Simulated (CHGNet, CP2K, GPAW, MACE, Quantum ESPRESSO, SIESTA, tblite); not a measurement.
# Which site? A vacancy of Zr in amorphous ZrO2 at 5.20 g/cm^3 (84 atoms), by several methods

At which of several sites of amorphous ZrO2 at 5.20 g/cm^3 (84 atoms) does a vacancy of Zr cost least, and do cheaper methods find the same site as plane waves?

Results are calculated, not measured.

## 1. Set-up

The cell holds 84 atoms (28 Zr and 56 O), with edges of 10.33, 10.33 and 10.33 Å. Recipe: 84 atoms (28 Zr, 56 O) placed at random at 5.2 g/cm³, melted at 5000 K for 10 ps at fixed volume with the Morse and Coulomb pair potential with partial charges (Pedone, Malavasi, Menziani, Cormack and Segre, J. Phys. Chem. B 110, 11780 (2006)). Quenched from 5000 K to 300 K at 50 K/ps and fixed volume, held 5 ps, then minimised at fixed cell. Then the atoms were relaxed with MACE MP-0b3 medium in the fixed cell.

## 2. The reference input

Quantum ESPRESSO 7.5: Kohn-Sham DFT, PBE, SSSP efficiency 1.3.0 pseudopotentials, plane waves. Its input, pw.in, for the unchanged cell:

```
&control
  calculation = 'scf'
  pseudo_dir = './pseudo'
  outdir = './tmp'
  disk_io = 'none'
  tprnfor = .true.
  tstress = .true.
/
&system
  ibrav = 0
  nat = 84
  ntyp = 2
  ecutwfc = 60
  ecutrho = 480
  nosym = .true.
  occupations = 'smearing'
  smearing = 'fd'
  degauss = 0.003675
/
&electrons
  conv_thr = 4.2e-07
  electron_maxstep = 100
  mixing_beta = 0.4
  mixing_mode = 'plain'
  diagonalization = 'david'
/
ATOMIC_SPECIES
Zr 91.224 Zr.upf
O 15.999 O.upf
CELL_PARAMETERS angstrom
10.32830 0.00000 0.00000
0.00000 10.32830 0.00000
0.00000 0.00000 10.32830
ATOMIC_POSITIONS crystal
Zr 0.89544 0.37703 0.53472
Zr 0.75436 0.86630 0.83641
Zr 0.68515 0.48593 0.79217
Zr 0.42294 0.54679 0.25246
[... 78 atom lines left out ...]
O 0.50509 0.68144 0.38841
O 0.57465 0.16893 0.56582
K_POINTS gamma
```

```console
$ OMP_NUM_THREADS=1 mpirun -np 4 pw.x -in pw.in > output.txt
```

It took 4 min on 4 MPI ranks of Arm Neoverse V2, shared host; peak memory 3.8 GiB; 16 min of CPU time.

It converged with an r.m.s. force component of 0.14 eV/Å and a pressure of -4.2 GPa.

## 3. Programs and settings

The levels share the cells and solve them as single points, though not every level runs every cell. CPU time is summed over a level's finished runs, on a host shared with the other runs, so it is rough; the force column is the median over cells of the r.m.s. difference of force components from the reference.

```
                       level                      basis or training data  k-points  runs finished  CPU time  peak memory (GiB)  force difference (meV/Å)
                     QE, PBE     plane waves, SSSP efficiency, 60/480 Ry         Γ         6 of 6     2.9 h                3.8                 reference
       CP2K double zeta, PBE  DZVP-MOLOPT-SR, GTH-PBE potentials, 600 Ry         Γ         5 of 5         -                  -                        36
               GPAW dzp, PBE                 dzp orbitals, PAW, h 0.18 Å         Γ         5 of 5         -                  -                       127
             SIESTA DZP, PBE    DZP orbitals, shift 0.01 Ry, mesh 500 Ry         Γ         5 of 5         -                  -                       135
CP2K double zeta, PBE+D3(BJ)  DZVP-MOLOPT-SR, GTH-PBE potentials, 600 Ry         Γ         5 of 5         -                  -                        36
             tblite GFN1-xTB  tight binding with its own dispersion term         Γ         5 of 5         -                  -                       340
                CHGNet 0.3.0          trained on PBE(+U) plane-wave data         -         6 of 6         -                  -                       162
          MACE MP-0b3 medium          trained on PBE(+U) plane-wave data         -         6 of 6         -                  -                       182
```

The reference's own r.m.s. force component runs from 137 to 196 meV/Å over these cells. MACE MP-0b3 medium relaxed the atoms, so in the cells that it relaxed its own forces are small, and its entry isn't an independent test there.

## 4. The sites

Each changed cell was relaxed with MACE MP-0b3 medium before the single points. Neighbours are the site's nearest atoms before the change.

| site | nearest atoms | their mean distance (Å) | atoms within 6 Å | largest move on relaxing (Å) | longest force left in the reference (eV/Å) |
| --- | --- | --- | --- | --- | --- |
| Zr10 | O6 | 2.17 | 63 | 0.57 | 1.09 |
| Zr25 | O7 | 2.18 | 66 | 0.71 | 0.76 |
| Zr6 | O6 | 2.11 | 67 | 1.09 | 0.68 |
| Zr11 | O8 | 2.27 | 62 | 0.42 | 0.81 |
| Zr19 | O6 | 2.15 | 65 | 0.52 | 0.73 |

## 5. Site energies

All changed cells hold the same atoms, so within one level their energies compare with no chemical potential. Energies in eV, less that of Zr10, the reference's cheapest site; the last column is the largest deviation from the reference once each row's mean is taken off.

| level | Zr10 | Zr25 | Zr6 | Zr11 | Zr19 | cheapest | largest deviation |
| --- | --- | --- | --- | --- | --- | --- | --- |
| QE, PBE | 0.00 | 1.27 | 1.33 | 1.60 | 1.68 | Zr10 | - |
| CP2K double zeta, PBE | 0.00 | 1.31 | 1.33 | 1.69 | 1.72 | Zr10 | 0.05 |
| GPAW dzp, PBE | 0.00 | 1.33 | 0.97 | 1.87 | 1.76 | Zr10 | 0.37 |
| SIESTA DZP, PBE | 0.00 | 1.27 | 0.66 | 1.75 | 1.65 | Zr10 | 0.56 |
| CP2K double zeta, PBE+D3(BJ) | 0.00 | 1.36 | 1.37 | 1.74 | 1.75 | Zr10 | 0.07 |
| tblite GFN1-xTB | 0.00 | -0.16 | 1.61 | -0.17 | 0.55 | Zr11 | 1.08 |
| CHGNet 0.3.0 | 0.00 | 0.88 | 0.96 | 1.15 | 1.25 | Zr10 | 0.33 |
| MACE MP-0b3 medium | 0.00 | 0.68 | 0.57 | 0.89 | 0.95 | Zr10 | 0.56 |

## 6. Outcome

In the reference the cheapest site is Zr10 (O6) and the dearest Zr19 (O6), 1.7 eV higher. 6 of the 7 other levels pick the same cheapest site; tblite GFN1-xTB picks Zr11. CP2K double zeta, PBE follows the reference most closely (0.05 eV at worst) and tblite GFN1-xTB least (1.08 eV).

The other programs at PBE deviate by 0.56 eV at most, the learned potentials by 0.33 to 0.56 eV. The reference's gap of 3.23 eV in the unchanged cell becomes 0.11 eV (Zr10), 0.06 eV (Zr25), 0.06 eV (Zr6), 0.07 eV (Zr11) and 0.02 eV (Zr19).

**Limits.** The geometries are those of MACE MP-0b3 medium; forces of up to 1.1 eV/Å remain in the reference, so relaxing in DFT would lower the energies, by amounts that can differ from site to site and can change the order. For MACE MP-0b3 medium alone these are relaxed energies. Defects interact with their periodic images. Atoms moved by over 1 Å in some relaxations, so part of the differences can come from the host's rearranging. Only 5 of the 28 Zr sites are compared. Learned potentials don't solve for electrons, so the charge or spin state of a defect can't be set in them. The quench rate of 50 K/ps is many orders above laboratory rates, so the cell is likely richer in defects and strain than a real sample. The reference samples only Γ, in a cell whose shortest periodic width is 10 Å. The reference isn't exact: its cutoffs and mesh weren't converged further here. SIESTA's automatically made basis is far from complete, and its potentials were converted by us (checked for H, C, O, Si, Ge and Ca alone). Where levels are smeared, the DFT runs use Fermi–Dirac occupations at 580 K (0.05 eV), and energies are free energies.

[Logs are printed without paths, hosts, clocks, repeated set-up lines and the standing remarks that a program may print on its own settings, such as how far it seeks lower states.]

[Hosts, paths, dates, database ids (printed as entryN), source tags and the programs' standing remarks are cut or masked in the printed files.]
